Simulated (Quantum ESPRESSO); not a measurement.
# AlN (F-43m): interpolated phonons against the q mesh, part 2 of 2

Wanted: the dispersion of AlN (F-43m) from q meshes of several sizes.

Quantum ESPRESSO 7.5; DFT LDA, scalar-relativistic, plane waves, PseudoDojo norm-conserving pseudopotentials.

So far, highest frequency (cm⁻¹): step 7 (dispersion) 906; step 13 (q mesh 1×1×1) 906. The relaxed cell has a = 4.333 Å (conventional setting).

### 16. Linear response on the mesh, q mesh 2×2×2

Linear response treats each wavevector in the unit cell, with no supercell; the 2×2×2 mesh fixes the range of the force constants to be had.

It starts from a fresh copy of the ground state of step 4.

Contents of ph.in:

```
phonons
 &inputph
    prefix='x',
    outdir='./tmp',
    fildyn='x.dyn',
    tr2_ph=1.0d-18,
    epsil=.true.,
    ldisp=.true.,
    nq1=2,
    nq2=2,
    nq3=2,
 /
```

The run is started by

```bash
OMP_NUM_THREADS=1 mpirun -n 4 ph.x -nk 4 -in ph.in > ph.out
```

Run time: 64 s. Hardware: 4 MPI ranks of Intel Xeon Platinum 8375C at 2.90GHz (Ice Lake), shared host.

This step gave:

```
lowest mode on the q mesh (acoustic ones at the zone centre apart) : 228.5 cm⁻¹
```

Frequencies (cm⁻¹) at each irreducible wavevector; negative means imaginary. Frequencies by wavevector:

```
q (fractions)  star  mode 1  mode 2  mode 3  mode 4  mode 5  mode 6
        0 0 0     1   -1.91   -1.91   -1.91   669.5   669.5   669.5
     0 0 -0.5     4   228.5   228.5   584.8   660.6   660.6   739.4
  0 -0.5 -0.5     3     341     341   591.8   675.1   675.1   722.9
```

### 17. Fourier transform to real space, q mesh 2×2×2

Contents of q2r.in:

```
 &input
    fildyn='x.dyn',
    zasr='simple',
    flfrc='x.fc',
 /
```

The run is started by

```bash
q2r.x < q2r.in > q2r.out
```

Wall time 0.6 s (1 thread).

### 18. Interpolated phonon bands, q mesh 2×2×2

Contents of matdyn.in:

```
 &input
    asr='simple',
    flfrc='x.fc',
    flfrq='x.freq',
    flvec='x.modes',
    q_in_band_form=.true.,
    q_in_cryst_coord=.true.,
 /
8
  0.0000000   0.0000000   0.0000000  12  ! GAMMA
  0.0000000   0.5000000   0.5000000  12  ! X
  0.0000000   0.6250000   0.3750000   1  ! U
 -0.3750000   0.3750000  -0.0000000  12  ! K
  0.0000000   0.0000000   0.0000000  12  ! GAMMA
  0.0000000   0.5000000  -0.0000000  12  ! L
 -0.2500000   0.5000000   0.2500000  12  ! W
  0.0000000   0.5000000   0.5000000   1  ! X
```

The run is started by

```bash
matdyn.x -in matdyn.in > matdyn.out
```

Elapsed: 0.59 s, on 1 thread.

Matdyn.x, sum rule simple. Phonon branches along the path, in cm⁻¹:

```
    point  branch 1  branch 2  branch 3  branch 4  branch 5  branch 6
        Γ         0         0         0       670       670       906
  halfway       235       235       368       668       668       840
        X       341       341       592       675       675       723
  halfway       334       373       575       674       678       718
        U       314       435       534       670       676       712
jump to K       314       435       534       670       676       712
  halfway       183       293       384       665       675       816
        Γ         0         0         0       670       670       906
  halfway       161       161       374       665       665       846
        L       229       229       585       661       661       739
  halfway       283       363       546       668       678       716
        W       368       430       513       665       686       704
  halfway       354       377       560       671       681       713
        X       341       341       592       675       675       723
```

### 19. Sums over the zone, q mesh 2×2×2

Contents of matdyn.in:

```
 &input
    asr='simple',
    flfrc='x.fc',
    dos=.true.,
    fldos='x.dos',
    nk1=18,
    nk2=18,
    nk3=18,
    deltaE=1.0,
 /
```

The run is started by

```bash
matdyn.x -in matdyn.in > matdyn.out
```

The job ended after 12 s (1 thread).

The phonon density of states has structure finer than the step of the table below, so its rows give means over 25 cm⁻¹, whole bins alone (the curve runs from 0 to 906 cm⁻¹). Peaks (cm⁻¹: height): total 666.0: 0.119, 714.0: 0.0223; Al 336.0: 0.00888, 516.0: 0.0112, 666.0: 0.0347; N 666.0: 0.0842, 714.0: 0.0196.

Tetrahedra. The phonon density of states by wavenumber; means over each step; values in 1/cm⁻¹/cell:

```
wavenumber (cm⁻¹)    total       Al        N
               25   2.3e-5   1.6e-5   7.2e-6
               50   1.6e-4   1.0e-4   5.4e-5
               75   3.9e-4   2.6e-4   1.3e-4
              100   7.9e-4   5.2e-4   2.6e-4
              125  0.00129   8.7e-4   4.3e-4
              150  0.00199  0.00135   6.4e-4
              175  0.00296  0.00202   9.4e-4
              200  0.00440  0.00304  0.00136
              225  0.00728  0.00511  0.00217
              250  0.00950  0.00677  0.00272
              275   0.0100  0.00729  0.00273
              300   0.0106  0.00786  0.00270
              325   0.0111  0.00844  0.00262
              350  0.00866  0.00668  0.00198
              375  0.00629  0.00481  0.00149
              400  0.00637  0.00489  0.00148
              425  0.00648  0.00496  0.00152
              450  0.00324  0.00241   8.3e-4
              475  0.00362  0.00274   8.8e-4
              500  0.00664  0.00553  0.00111
              525   0.0110  0.00982  0.00114
              550  0.00541  0.00496   4.5e-4
              575  0.00190  0.00181   9.2e-5
              600   1.9e-5   1.9e-5   2.0e-7
              625        0        0        0
              650  0.00747  0.00219  0.00529
              675   0.0709   0.0182   0.0527
              700  0.00679  0.00123  0.00557
              725   0.0135  0.00134   0.0121
              750  0.00694   9.6e-4  0.00598
              775  0.00467   9.7e-4  0.00369
              800  0.00366   9.3e-4  0.00273
              825  0.00292   8.3e-4  0.00209
              850  0.00225   7.0e-4  0.00155
              875  0.00156   5.1e-4  0.00105
```

### 20. The two compared: q mesh 4x4x4 and q mesh 2x2x2

Numbers from this step:

```yaml
root_mean_square_difference_on_the_path: 7.8 cm⁻¹
largest_difference_on_the_path: 32.2 cm⁻¹
```

The two runs side by side. Further quantities:

```
                 quantity  q mesh 4x4x4  q mesh 2x2x2
CPU time (s, shared host)          2000           270
```

### 21. Linear response on the mesh, q mesh 3×3×3

Linear response treats each wavevector in the unit cell, with no supercell; the 3×3×3 mesh fixes the range of the force constants to be had.

It starts from a fresh copy of the ground state of step 4.

Changes to ph.in since step 16:

```diff
@@ -8,5 +8,5 @@
     ldisp=.true.,
-    nq1=2,
-    nq2=2,
-    nq3=2,
+    nq1=3,
+    nq2=3,
+    nq3=3,
  /
```

The run is started by

```bash
OMP_NUM_THREADS=1 mpirun -n 4 ph.x -nk 4 -in ph.in > ph.out
```

It took 4.6 min on 4 MPI ranks.

Read from the output:

```
lowest mode on the q mesh (acoustic ones at the zone centre apart) : 199.9 cm⁻¹
```

Frequencies (cm⁻¹) at each irreducible wavevector; negative means imaginary. Frequencies by wavevector:

```
   q (fractions)  star  mode 1  mode 2  mode 3  mode 4  mode 5  mode 6
           0 0 0     1   -1.91   -1.91   -1.91   669.5   669.5   669.5
      0 0 0.3333     8   199.9   199.9     471   663.4   663.4   807.5
 0 0.3333 0.3333     6   300.1   300.1   456.4   675.3   675.3   806.6
0 0.3333 -0.3333    12   299.3   434.3   510.2   663.3   681.6     739
```

### 22. Fourier transform to real space, q mesh 3×3×3

q2r.in is that of step 17.

The run is started by

```bash
q2r.x < q2r.in > q2r.out
```

Wall time 0.59 s (1 thread).

### 23. Interpolated phonon bands, q mesh 3×3×3

Contents of matdyn.in:

```
 &input
    asr='simple',
    flfrc='x.fc',
    flfrq='x.freq',
    flvec='x.modes',
    q_in_band_form=.true.,
    q_in_cryst_coord=.true.,
 /
8
  0.0000000   0.0000000   0.0000000  12  ! GAMMA
  0.0000000   0.5000000   0.5000000  12  ! X
  0.0000000   0.6250000   0.3750000   1  ! U
 -0.3750000   0.3750000  -0.0000000  12  ! K
  0.0000000   0.0000000   0.0000000  12  ! GAMMA
  0.0000000   0.5000000  -0.0000000  12  ! L
 -0.2500000   0.5000000   0.2500000  12  ! W
  0.0000000   0.5000000   0.5000000   1  ! X
```

The run is started by

```bash
matdyn.x -in matdyn.in > matdyn.out
```

Wall time 0.58 s (1 thread).

Matdyn.x, sum rule simple. The phonon branches at the labelled points (cm⁻¹):

```
    point  branch 1  branch 2  branch 3  branch 4  branch 5  branch 6
        Γ         0         0         0       670       670       906
  halfway       241       241       351       672       672       844
        X       353       353       584       678       678       744
  halfway       346       377       569       675       681       740
        U       323       423       533       667       681       738
jump to K       323       423       533       667       681       738
  halfway       173       290       384       665       683       818
        Γ         0         0         0       670       670       906
  halfway       160       160       372       667       667       847
        L       236       236       581       659       659       745
  halfway       288       357       541       665       680       738
        W       380       402       522       671       683       731
  halfway       366       374       556       675       681       737
        X       353       353       584       678       678       744
```

### 24. Sums over the zone, q mesh 3×3×3

Contents of matdyn.in:

```
 &input
    asr='simple',
    flfrc='x.fc',
    dos=.true.,
    fldos='x.dos',
    nk1=18,
    nk2=18,
    nk3=18,
    deltaE=1.0,
 /
```

The run is started by

```bash
matdyn.x -in matdyn.in > matdyn.out
```

Elapsed: 12 s, on 1 thread.

Read from the output:

```yaml
zero_point_energy_per_atom: 98.51 meV
heat_capacity_at_300_k: 14.97 J/(mol atoms K)
vibrational_entropy_at_300_k: 10.13 J/(mol atoms K)
```

The phonon density of states has structure finer than the step of the table below, so its rows give means over 20 cm⁻¹, whole bins alone (the curve runs from 0 to 906 cm⁻¹). Peaks (cm⁻¹: height): total 522.0: 0.0163, 672.0: 0.0879, 684.0: 0.0721, 738.0: 0.0314; Al 348.0: 0.00921, 522.0: 0.0151, 672.0: 0.0224, 738.0: 0.00277; N 672.0: 0.0656, 684.0: 0.0583, 738.0: 0.0286.

Tetrahedra. The phonon density of states by wavenumber; means over each step; values in 1/cm⁻¹/cell:

```
wavenumber (cm⁻¹)    total       Al        N
               20   1.4e-5   9.0e-6   4.5e-6
               40   9.4e-5   6.2e-5   3.2e-5
               60   2.6e-4   1.7e-4   8.7e-5
               80   5.3e-4   3.5e-4   1.8e-4
              100   8.5e-4   5.7e-4   2.9e-4
              120  0.00126   8.4e-4   4.2e-4
              140  0.00177  0.00119   5.8e-4
              160  0.00238  0.00161   7.8e-4
              180  0.00318  0.00216  0.00102
              200  0.00421  0.00289  0.00131
              220  0.00582  0.00406  0.00176
              240  0.00865  0.00614  0.00251
              260  0.00962  0.00693  0.00269
              280  0.00993  0.00729  0.00264
              300   0.0103  0.00775  0.00259
              320   0.0107  0.00822  0.00249
              340   0.0112  0.00885  0.00238
              360  0.00934  0.00747  0.00186
              380  0.00742  0.00595  0.00147
              400  0.00792  0.00643  0.00149
              420  0.00513  0.00412  0.00101
              440  0.00243  0.00179   6.4e-4
              460  0.00295  0.00222   7.3e-4
              480  0.00392  0.00308   8.5e-4
              500  0.00601  0.00503   9.8e-4
              520   0.0126   0.0116  0.00107
              540  0.00744  0.00692   5.1e-4
              560  0.00339  0.00322   1.7e-4
              580   5.8e-4   5.7e-4   1.5e-5
              600        0        0        0
              620        0        0        0
              640        0        0        0
              660   0.0345  0.00948   0.0250
              680   0.0618   0.0139   0.0479
              700  0.00302   7.1e-4  0.00231
              720   4.7e-4   4.3e-5   4.3e-4
              740   0.0196  0.00164   0.0180
              760  0.00946  0.00119  0.00826
              780  0.00575  0.00112  0.00462
              800  0.00436  0.00107  0.00329
              820  0.00346   9.8e-4  0.00248
              840  0.00276   8.5e-4  0.00191
              860  0.00212   6.9e-4  0.00143
              880  0.00144   4.8e-4   9.6e-4
```

### 25. The two compared: q mesh 4x4x4 and q mesh 3x3x3

Numbers from this step:

```yaml
root_mean_square_difference_on_the_path: 6 cm⁻¹
largest_difference_on_the_path: 20.8 cm⁻¹
```

The two runs side by side. Further quantities:

```
                 quantity  q mesh 4x4x4  q mesh 3x3x3
CPU time (s, shared host)          2000          1100
```

### 26. Outcome

```
space group after relaxation                                       : F-43m
volume per atom                                                    : 10.2 Å³
gap on the k-mesh                                                  : 3.27 eV
highest optical zone-centre mode (no LO-TO term)                   : 669.5 cm⁻¹
highest mode moved by the LO-TO term                               : 906.3 cm⁻¹
mean high-frequency dielectric constant                            : 4.5
largest Born charge in size (third of the trace)                   : 2.53 e
mean static dielectric constant                                    : 8.25
q mesh                                                             : 4×4×4
lowest mode on the q mesh (acoustic ones at the zone centre apart) : 165.4 cm⁻¹
zero-point energy per atom                                         : 98.7 meV
heat capacity at 300 K                                             : 15.0 J/(mol atoms K)
vibrational entropy at 300 K                                       : 10.0 J/(mol atoms K)
imaginary modes on the q mesh                                      : none
```

On the path the q mesh 1x1x1 and the q mesh 4x4x4 part by 86.5 cm⁻¹ in the root mean square and 250 cm⁻¹ at most; the first costs 4 % of the second's CPU time. On the path the q mesh 2x2x2 and the q mesh 4x4x4 part by 7.8 cm⁻¹ in the root mean square and 32 cm⁻¹ at most; the first costs 14 % of the second's CPU time. On the path the q mesh 3x3x3 and the q mesh 4x4x4 part by 6.0 cm⁻¹ in the root mean square and 21 cm⁻¹ at most; the first costs 55 % of the second's CPU time. The two densest meshes still part, so the bands between solved points are not converged. Each mesh is exact only on its own points: even meshes hold the zone-boundary points at one half, odd ones interpolate them. AlN (F-43m) is dynamically stable on the 4×4×4 mesh; its spectrum reaches 906 cm⁻¹. At the LDA level the optical modes of AlN (F-43m) at the zone centre (no LO-TO term) lie at 670 cm⁻¹. Along the directions run, the highest mode that the macroscopic field moves lies at 906 cm⁻¹. Lattice motion raises the mean dielectric constant from 4.5 to 8.247. The Born charge of Al is 2.528 e against a formal charge of +3, somewhat under it. The Lyddane-Sachs-Teller relation holds: (ωLO/ωTO)² is 1.83 and ε₀/ε∞ is 1.83. These are harmonic frequencies at zero temperature: anharmonic shifts and linewidths and thermal expansion are left out. The structure comes from a database and need not be the phase that is stable at ambient conditions.

[Host names and launcher messages were left out of these logs when they were recorded.]

[Logs are printed without paths, hosts, clocks, repeated set-up lines and the standing remarks that a program may print on its own settings, such as how far it seeks lower states.]

[Hosts, paths, dates, database ids (printed as entryN), source tags and the programs' standing remarks are cut or masked in the printed files.]
